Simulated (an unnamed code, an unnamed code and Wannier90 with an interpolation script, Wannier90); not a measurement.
## Diamond (Fd-3m, 2 atoms a cell): what limits a Wannier interpolation of GW

Wanted: errors and cost of interpolated bands of Diamond (Fd-3m, 2 atoms a cell) under coarser or faulty settings.

Main program and level: Wannier90 4.0.3; maximally localised Wannier functions from the overlaps of LDA states (plane waves, PAW).

### 1. The structure

It takes space group Fd-3m (No. 227, cubic). Conventional cell: a = 3.567 Å, b = 3.567 Å, c = 3.567 Å, α = 90.00°, β = 90.00°, γ = 90.00°. Nearest to C lie 4 C at 1.54 Å.

The cell and positions come from the Crystallography Open Database and are kept as given unless a step says otherwise.

### 2. Wannier model on 12×12×12, by Wannier90

Localised functions give a small Hamiltonian that interpolates between mesh points at no cost.

w.win reads:

```
num_iter = 1200
conv_tol = 1.0e-8
conv_window = 5
dis_num_iter = 4000
dis_conv_tol = 1.0e-8
dis_mix_ratio = 0.7
write_hr = true
use_ws_distance = false
num_print_cycles = 50
! dft wannier90 interface
! projections by site (counted from 0) and shell: 0 2S, 1 2S, 0 2P, 1 2P
! states of the run's bands (counted from 1): 1-9
num_bands = 9
num_wann  = 8
dis_win_min = -8.42
dis_win_max = 30.67
dis_froz_min = -8.42
dis_froz_max = 20.17
guiding_centres = true

begin unit_cell_cart
Ang
                      0.0                  1.78337                  1.78337
                  1.78337                      0.0                  1.78337
                  1.78337                  1.78337                      0.0
end unit_cell_cart

begin atoms_frac
C                        0.5                      0.5                      0.5
C                       0.75                     0.75                     0.75
end atoms_frac

mp_grid = 12 12 12

[... the mesh's points ...]
```

Started as:

```
$ OMP_NUM_THREADS=1 mpirun -n 8 wannier90.x w > wannier90.x.log
```

Numbers of over 12 decimals in the logs are rounded to 6 here.

Log:

```text
TEM
                                    ------

                              Lattice Vectors (Ang)
                    a_1     0.000000   1.783370   1.783370
                    a_2     1.783370   0.000000   1.783370
                    a_3     1.783370   1.783370   0.000000

                   Unit Cell Volume:      11.34369  (Ang^3)

                        Reciprocal-Space Vectors (Ang^-1)
                    b_1    -1.761605   1.761605   1.761605
                    b_2     1.761605  -1.761605   1.761605
                    b_3     1.761605   1.761605  -1.761605

 *----------------------------------------------------------------------------*
 |   Site       Fractional Coordinate          Cartesian Coordinate (Ang)     |
 +----------------------------------------------------------------------------+
 | c    1   0.50000   0.50000   0.50000   |    1.78337   1.78337   1.78337    |
 | c    2   0.75000   0.75000   0.75000   |    2.67505   2.67505   2.67505    |
 *----------------------------------------------------------------------------*
                                ------------
                                K-POINT GRID
                                ------------

             Grid size = 12 x 12 x 12      Total points = 1728

 *---------------------------------- MAIN ------------------------------------*
 |  Number of Wannier Functions               :                 8             |
 |  Number of Objective Wannier Functions     :                 8             |
 |  Number of input Bloch states              :                 9             |
 |  Output verbosity (1=low, 5=high)          :                 1             |
 |  Timing Level (1=low, 5=high)              :                 1             |
 |  Optimisation (0=memory, 3=speed)          :                 3             |
 |  Length Unit                               :               Ang             |
 |  Post-processing setup (write *.nnkp)      :                 F             |
 |  Using Gamma-only branch of algorithms     :                 F             |
 *----------------------------------------------------------------------------*
 *------------------------------- WANNIERISE ---------------------------------*
 |  Total number of iterations                :              1200             |
 |  Number of CG steps before reset           :                 5             |
 |  Trial step length for line search         :             2.000             |
 |  Convergence tolerence                     :         0.100E-07             |
 |  Convergence window                        :                 5             |
 |  Iterations between writing output         :                50             |
 |  Iterations between backing up to disk     :               100             |
 |  Write r^2_nm to file                      :                 F             |
[...]
+--------------------------------------------------------------------+<-- CONV

 ------------------------------------------------------------------------------
 Initial State
  WF centre and spread    1  (  1.783370,  1.783370,  1.783370 )     1.41571065
  WF centre and spread    2  (  2.675055,  2.675055,  2.675055 )     1.41571065
  WF centre and spread    3  (  1.783370,  1.783370,  1.783370 )     1.16878785
[...]
Sum of centres and spreads ( 17.833700, 17.833700, 17.833700 )     9.84414841

      0     0.984E+01     0.0000000000        9.8441484110       0.11  <-- CONV
        O_D=      0.0891294 O_OD=      3.6499113 O_TOT=      9.8441484 <-- SPRD
 ------------------------------------------------------------------------------
 Cycle:      1
[...]
Sum of centres and spreads ( 17.833700, 17.833700, 17.833700 )     9.56243855

      1    -0.282E+00     0.0931418758        9.5624385516       0.13  <-- CONV
        O_D=      0.0913232 O_OD=      3.3660077 O_TOT=      9.5624386 <-- SPRD
 Delta: O_D=  0.2193786E-02 O_OD= -0.2839036E+00 O_TOT= -0.2817099E+00 <-- DLTA
 ------------------------------------------------------------------------------
 Cycle:     50
[...]
Sum of centres and spreads ( 17.833700, 17.833700, 17.833700 )     9.02833874

     50    -0.279E-10     0.0000388170        9.0283387395       0.85  <-- CONV
        O_D=      0.0784983 O_OD=      2.8447328 O_TOT=      9.0283387 <-- SPRD
 Delta: O_D=  0.6168516E-09 O_OD= -0.6447096E-09 O_TOT= -0.2785860E-10 <-- DLTA
 ------------------------------------------------------------------------------

             <<<     Delta < 1.000E-08  over  5 iterations     >>>
             <<< Wannierisation convergence criteria satisfied >>>

 Final State
[...]
WF centre and spread    7  (  2.675055,  2.675055,  2.675055 )     1.20460285
  WF centre and spread    8  (  2.675055,  2.675055,  2.675055 )     1.20460285
  Sum of centres and spreads ( 17.833700, 17.833700, 17.833700 )     9.02833867

         Spreads (Ang^2)       Omega I      =     6.105107682
        ================       Omega D      =     0.078500279
                               Omega OD     =     2.844730712
    Final Spread (Ang^2)       Omega Total  =     9.028338673
 ------------------------------------------------------------------------------

 Writing checkpoint file w.chk... done

 *---------------------------------------------------------------------------*
 |                               PLOTTING                                    |
 *---------------------------------------------------------------------------*

 All done: wannier90 exiting
```

The job ended (8 MPI ranks of Intel Xeon 6975P-C (Granite Rapids), shared host).

Numbers from this step:

```yaml
gauge_invariant_spread: 6.105 Å²
diagonal_spread: 0.07850 Å²
off_diagonal_spread: 2.845 Å²
total_spread: 9.028 Å²
disentanglement_steps: 15
r_m_s_interpolation_error: 0.002636 eV
r_m_s_error_near_the_gap: 0.004076 eV
```

Near the gap the model misses directly solved bands by 4.1 meV r.m.s. and by 22 meV at most in the window tested. This tests the starting bands, not the corrections carried with them.

### 3. Wannier model on 12×12×12, by the program's own minimiser

This step: maximally localised Wannier functions, LDA, plane waves, PAW.

input.yaml reads:

```yaml
crystal:
  lattice:
    - [0.0, 1.78337, 1.78337]
    - [1.78337, 0.0, 1.78337]
    - [1.78337, 1.78337, 0.0]
  atoms:
    - { symbol: C, position: [0.5, 0.5, 0.5] }
    - { symbol: C, position: [0.75, 0.75, 0.75] }
kpoints:
  mp_grid: { grid: [12, 12, 12] }
hamiltonian:
  xc: lda
scf:
  occupations: { method: fixed }
  n_extra_bands: 30
output:
  wannier:
    kmesh: [12, 12, 12]
    projections: [{ species: C, l: s, shell: 2 }, { species: C, l: p, shell: 2 }]
    minimise: true
    write_hr: true
    seedname: w
    conv_tol: 1.0e-06
    max_iter: 20000
    stability_check: false
    disentanglement:
      window: [-8.42, 30.67]
      frozen_window: [-8.42, 20.17]
      conv_tol: 1.0e-08
```

Started as:

```
$ dft run input.yaml --threads 12 --pin off --max-ram 22118MiB --backend cpu --events-out ev --progress --plain --runs-dir out
```

Log:

```text
scf.n_extra_bands = 30 over 4 filled bands (N_el = 8.0): the run solves 34 bands
Engine: dft, x86_64-unknown-linux-gnu
Pseudopotentials: kind: paw
Pseudopotential: C, paw, valence charge 4, recommended cutoff 420 eV (normal), C.paw
Functional definition: SPW92
  exchange = slater_x
  correlation = pw_c
Crystal: 2 atoms, lattice volume = 11.344 Å³
Basis set: ecut = 420 eV, 229 PW (Γ)
Bands: 34, of which v1, the nominal top of the filled ones, is band 4 counted from 1 (3 counted from 0)
Symmetry: 48 space group operations
Space group: Fd-3m (ITA 227), of the structure as read, at distance tolerance 2.2e-5 Å
k-points: 72 of 1728
Non-local potential: C, projectors of the file, l = 0: 2, l = 1: 2, l = 2: 1
PAW form: soft (Blöchl's): semilocal exchange-correlation on the pseudo side does not see the compensation charge
PAW frozen core: C, regenerated for the run's functional, and the local potential with it (the file was generated under x = pbe(κ = 0.804, μ = 0.219515), c = pbe(β = 0.066725))
PAW one-centre angular grid: C, 110 points (default); XC on 64 Gauss nodes
Initial density: superposition of atomic densities (neutral atoms: chi_scale 0, normalization atom), corrected by the library's trained network
Initial wavefunctions: pseudopotential atomic-orbital guess
Functional: x = slater, c = lda
SCF iter   1: F=—  HF=-485.972212 eV  |F-HF|=—  |Δ(HF+E_count)|=         —  Δρ=7.09e-3  dr2=1.96e-3  ethr=1.77e-3  ⟨swp⟩=4.0  Hψ=8447  notcnv=0  defer=1978
preconditioner: auto → none  [insulator: Δε(μ)=4.122 eV  Ē_g=61.997 eV  n_scr=0 (ndim 8)  ℏωp=31.2 eV  f_vac=0.000  ε∞_Penn≈1.3]
[...]
SCF 1 converged in 6 iterations: F = -485.971491 eV  dr2 = 1.05e-12
[...]
NSCF: frozen V_eff on 75 k-points
the Wannier pass solved 75 of the 1728 points of its mesh, and has the states at the others by symmetry: states obtained by the crystal's operations at points that were solved too leave a residual of 5.19e-13 eV (read by the count's bands and the next), within 4.76e-6 eV
SCF converged after 6 iterations
Free energy (F): -485.971491 eV
Harris-Foulkes:  -485.971491 eV  (|F-HF|=1.14e-13)
Internal energy: -485.971491 eV  (E = F + TS)
E sigma→0 (E₀):  -485.971491 eV
Fermi energy:    13.062122 eV
--- Per-component energies (eV) ---
  E_band       = 33.223408
  E_kinetic    = 184.432702
  E_local      = -124.333461  (includes V_loc(G=0)·N_el)
  E_nonlocal   = 55.376380
  E_hartree    = 26.558084
  E_xc         = -96.666136
  E_vxc        = -120.324551  (∫ρ·V_xc dr)
  E_paw        = -183.503383  (= ΣΔE_a)
  E_vpaw       = -15.043848  (= ΣTr[D̂ρ^β])
  E_aug_tail   = 0.000021  (compensation charges beyond the density's cutoff)
  E_ewald      = -347.961363
  E_core_change = 0.125665  (= ΣΔE_core)
  E_smearing   = -0.000000  (= −TS)
  E_closure    = -0.000000  (closes the sum)
  Σ components = -485.971491   (vs F -485.971491, Δ=0.00e0)
--- Band table (eV; the first three rows and the last of 72) ---
  k-point 0: bands = [-8.2653, 13.0621, 13.0621, 13.0621, 18.6015, 18.6015, 18.6015, 26.5597, ... 26 higher]
  k-point 1: bands = [-8.0732, 11.8471, 12.7385, 12.7385, 19.0222, 19.0222, 19.3203, 26.6933, ... 26 higher]
  k-point 2: bands = [-7.4993, 9.3389, 12.0375, 12.0375, 19.9343, 19.9343, 20.4363, 27.0760, ... 26 higher]
  k-point 71: bands = [1.2757, 1.2757, 4.6972, 4.6972, 23.5067, 23.5067, 25.3743, 25.3743, ... 26 higher]
Wannier search: line search 1 of at most 20000: gauge-dependent spread (as the search counts it) 3.4573255 Å², largest recent change 2.8e-1 Å² against conv_tol 1.0e-6 Å², 0 stops escaped
```

Elapsed: 7 s, on 12 threads; peak memory 0.65 GiB.

This step gave:

- gauge-invariant spread: 6.105 Å²
- diagonal spread: 0.07849 Å²
- off-diagonal spread: 2.845 Å²
- total spread: 9.028 Å²
- least projectability: 0.5569
- localisation steps: 40
- disentanglement steps: 18
- r.m.s. interpolation error: 0.002636 eV
- r.m.s. error near the gap: 0.004075 eV

Near the gap the model misses directly solved bands by 4.1 meV r.m.s. and by 22 meV at most in the window tested. This tests the starting bands, not the corrections carried with them.

Frozen up to 7.11 eV; above it the model need not follow the bands. Electronic bands along the path, in eV, zero at the valence-band top; v1 is the highest filled band, c1 the lowest empty one:

| point | v4 | v3 | v2 | v1 | c1 | c2 | c3 | c4 |
| --- | --- | --- | --- | --- | --- | --- | --- | --- |
| Γ | -21.33 | 0.00 | 0.00 | 0.00 | 5.54 | 5.54 | 5.54 | 13.50 |
| halfway | -19.05 | -4.41 | -4.12 | -4.12 | 4.41 | 10.18 | 11.48 | 11.48 |
| X | -12.62 | -12.62 | -6.30 | -6.30 | 4.71 | 4.71 | 16.61 | 16.61 |
| halfway | -12.52 | -12.36 | -7.58 | -6.06 | 4.94 | 6.63 | 15.93 | 16.28 |
| U | -12.78 | -11.60 | -9.36 | -5.36 | 5.62 | 10.68 | 14.20 | 15.48 |
| jump to K | -12.78 | -11.60 | -9.36 | -5.36 | 5.62 | 10.68 | 14.20 | 15.48 |
| halfway | -18.77 | -6.43 | -5.56 | -1.75 | 8.08 | 8.61 | 9.98 | 13.60 |
| Γ | -21.33 | 0.00 | 0.00 | 0.00 | 5.54 | 5.54 | 5.54 | 13.50 |
| halfway | -19.61 | -6.54 | -1.75 | -1.75 | 7.72 | 7.72 | 8.18 | 14.55 |
| L | -15.49 | -13.37 | -2.80 | -2.80 | 8.39 | 8.39 | 8.99 | 15.38 |
| halfway | -14.48 | -12.33 | -6.27 | -4.70 | 8.18 | 9.45 | 13.00 | 14.63 |
| W | -11.79 | -11.79 | -8.36 | -8.36 | 10.44 | 10.44 | 12.31 | 12.31 |
| halfway | -12.27 | -12.27 | -7.33 | -7.33 | 6.82 | 6.82 | 15.41 | 15.41 |
| X | -12.62 | -12.62 | -6.30 | -6.30 | 4.71 | 4.71 | 16.61 | 16.61 |

The same for Kohn-Sham, solved directly:

| point | v4 | v3 | v2 | v1 | c1 | c2 | c3 | c4 |
| --- | --- | --- | --- | --- | --- | --- | --- | --- |
| Γ | -21.33 | 0.00 | 0.00 | 0.00 | 5.54 | 5.54 | 5.54 | 13.50 |
| X | -12.62 | -12.62 | -6.30 | -6.30 | 4.71 | 4.71 | 16.61 | 16.61 |
| U | -12.78 | -11.60 | -9.37 | -5.37 | 5.62 | 10.65 | 14.22 | 15.50 |
| K | -12.78 | -11.60 | -9.37 | -5.37 | 5.62 | 10.65 | 14.22 | 15.50 |
| Γ | -21.33 | 0.00 | 0.00 | 0.00 | 5.54 | 5.54 | 5.54 | 13.50 |
| L | -15.49 | -13.37 | -2.80 | -2.80 | 8.39 | 8.39 | 8.99 | 15.38 |
| W | -11.79 | -11.79 | -8.36 | -8.36 | 10.44 | 10.44 | 12.31 | 12.31 |
| X | -12.62 | -12.62 | -6.30 | -6.30 | 4.71 | 4.71 | 16.61 | 16.61 |

The first set of electronic bands as a text plot (rows in eV, shown from -8.0 to 10.1 only):

```
    9.7 |    ++          +      +                  +  ++ + +
    9.0 |                      +++            ++++++++  +
    8.2 |   +   +       +      +++++        ++++++++++++    +
    7.5 |        +           ++  +++      +++                +
    6.7 |  +           +    +     +++    ++
    6.0 | +       ++      ++        ++  ++                    +
    5.2 |++++       + ++++            ++                       +
    4.4 |    ++++++++++                                         +
    3.7 |
    2.9 |
    2.2 |
    1.4 |
    0.7 |
   -0.1 |**                         ******
   -0.8 |  *                     *** *  * *
   -1.6 |  **                   *   *    * **
   -2.3 |   *                  *             ***
   -3.1 |    **              **   **      *     ****
   -3.9 |      *            *    *                 ***
   -4.6 |      **          *     *         *        * *
   -5.4 |        *       **     *                    * *
   -6.1 |       * *******       *                     * *       *
   -6.9 |             *        *            *          *      **
   -7.6 |        *     *     ***                         *  **
         Γ           X  U|K            Γ         L        W     X
```

### 4. A faulty Wannier input

This step: maximally localised Wannier functions from the overlaps of LDA states (plane waves, PAW).

w.win: that of step 2 with these lines changed.

```diff
@@ -10,6 +10,6 @@
 ! dft wannier90 interface
-! projections by site (counted from 0) and shell: 0 2S, 1 2S, 0 2P, 1 2P
+! projections by site (counted from 0) and shell: 0 2P, 1 2P
 ! states of the run's bands (counted from 1): 1-9
 num_bands = 9
-num_wann  = 8
+num_wann  = 6
 dis_win_min = -8.42
```

Started as:

```
$ OMP_NUM_THREADS=1 mpirun -n 8 wannier90.x w > wannier90.x.log
```

Log:

```text
[banner, memory and clock lines left out]
TEM
                                    ------

                              Lattice Vectors (Ang)
                    a_1     0.000000   1.783370   1.783370
                    a_2     1.783370   0.000000   1.783370
                    a_3     1.783370   1.783370   0.000000

                   Unit Cell Volume:      11.34369  (Ang^3)

                        Reciprocal-Space Vectors (Ang^-1)
                    b_1    -1.761605   1.761605   1.761605
                    b_2     1.761605  -1.761605   1.761605
                    b_3     1.761605   1.761605  -1.761605

 *----------------------------------------------------------------------------*
 |   Site       Fractional Coordinate          Cartesian Coordinate (Ang)     |
 +----------------------------------------------------------------------------+
 | c    1   0.50000   0.50000   0.50000   |    1.78337   1.78337   1.78337    |
 | c    2   0.75000   0.75000   0.75000   |    2.67505   2.67505   2.67505    |
 *----------------------------------------------------------------------------*
                                ------------
                                K-POINT GRID
                                ------------

             Grid size = 12 x 12 x 12      Total points = 1728

 *---------------------------------- MAIN ------------------------------------*
 |  Number of Wannier Functions               :                 6             |
 |  Number of Objective Wannier Functions     :                 6             |
 |  Number of input Bloch states              :                 9             |
 |  Output verbosity (1=low, 5=high)          :                 1             |
 |  Timing Level (1=low, 5=high)              :                 1             |
[...]
|             1         0.146800    0.146800   -0.146800     5.800370        |
 |             2         0.146800   -0.146800    0.146800     5.800370        |
 |             3        -0.146800    0.146800    0.146800     5.800370        |
[...]
|             7         0.146800   -0.146800   -0.146800     5.800370        |
 |             8        -0.146800   -0.146800   -0.146800     5.800370        |
[...]
|                           b_k Directions (Ang^-1)                          |
 |                           -----------------------                          |
 |            No.           x           y           z                         |
 |            ---        --------------------------------                     |
 |             1         0.146800    0.146800   -0.146800                     |
 |             2         0.146800   -0.146800    0.146800                     |
 |             3        -0.146800    0.146800    0.146800                     |
 |             4         0.146800    0.146800    0.146800                     |
[...]
Starting a new Wannier90 calculation ...

 Reading overlaps from w.mmn    : dft wannier90 interface

 Reading projections from w.amn : dft wannier90 interface

 *------------------------------- DISENTANGLE --------------------------------*
 +----------------------------------------------------------------------------+
 |                              Energy  Windows                               |
 |                              ---------------                               |
 |                   Outer:   -8.42000  to   30.67000  (eV)                   |
 |                   Inner:   -8.42000  to   20.17000  (eV)                   |
 +----------------------------------------------------------------------------+
 ERROR AT K-POINT    1 THERE ARE  7 BANDS INSIDE THE INNER WINDOW AND ONLY 6 TARGET BANDS
BANDS: (eV)  -8.26526   13.06212   13.06212   13.06212   18.60146   18.60146   18.60146   26.55966
 Exiting.......
 dis_windows: More states in the frozen window than target WFs
 (rank: 0)
```

The run stopped with an error.

The program's words: ERROR AT K-POINT    1 THERE ARE  7 BANDS INSIDE THE INNER WINDOW AND ONLY 6 TARGET BANDS dis_windows: More states in the frozen window than target WFs thus causing the job to be terminated. The first process to do so was:

The fault put into this input: trial orbitals that do not span the target bands.

(Part 1 of 2 ends here.)

[Paths, hosts, dates, memory and timing lines, banners, echoed tables and standing remarks are left out of the program output.]

[Logs are printed without paths, hosts, clocks, repeated set-up lines and the standing remarks that a program may print on its own settings, such as how far it seeks lower states.]

[Runs of the session that timed out or met a known fault of the program may be left out.]

[Hosts, paths, dates, database ids (printed as entryN), source tags and the programs' standing remarks are cut or masked in the printed files.]
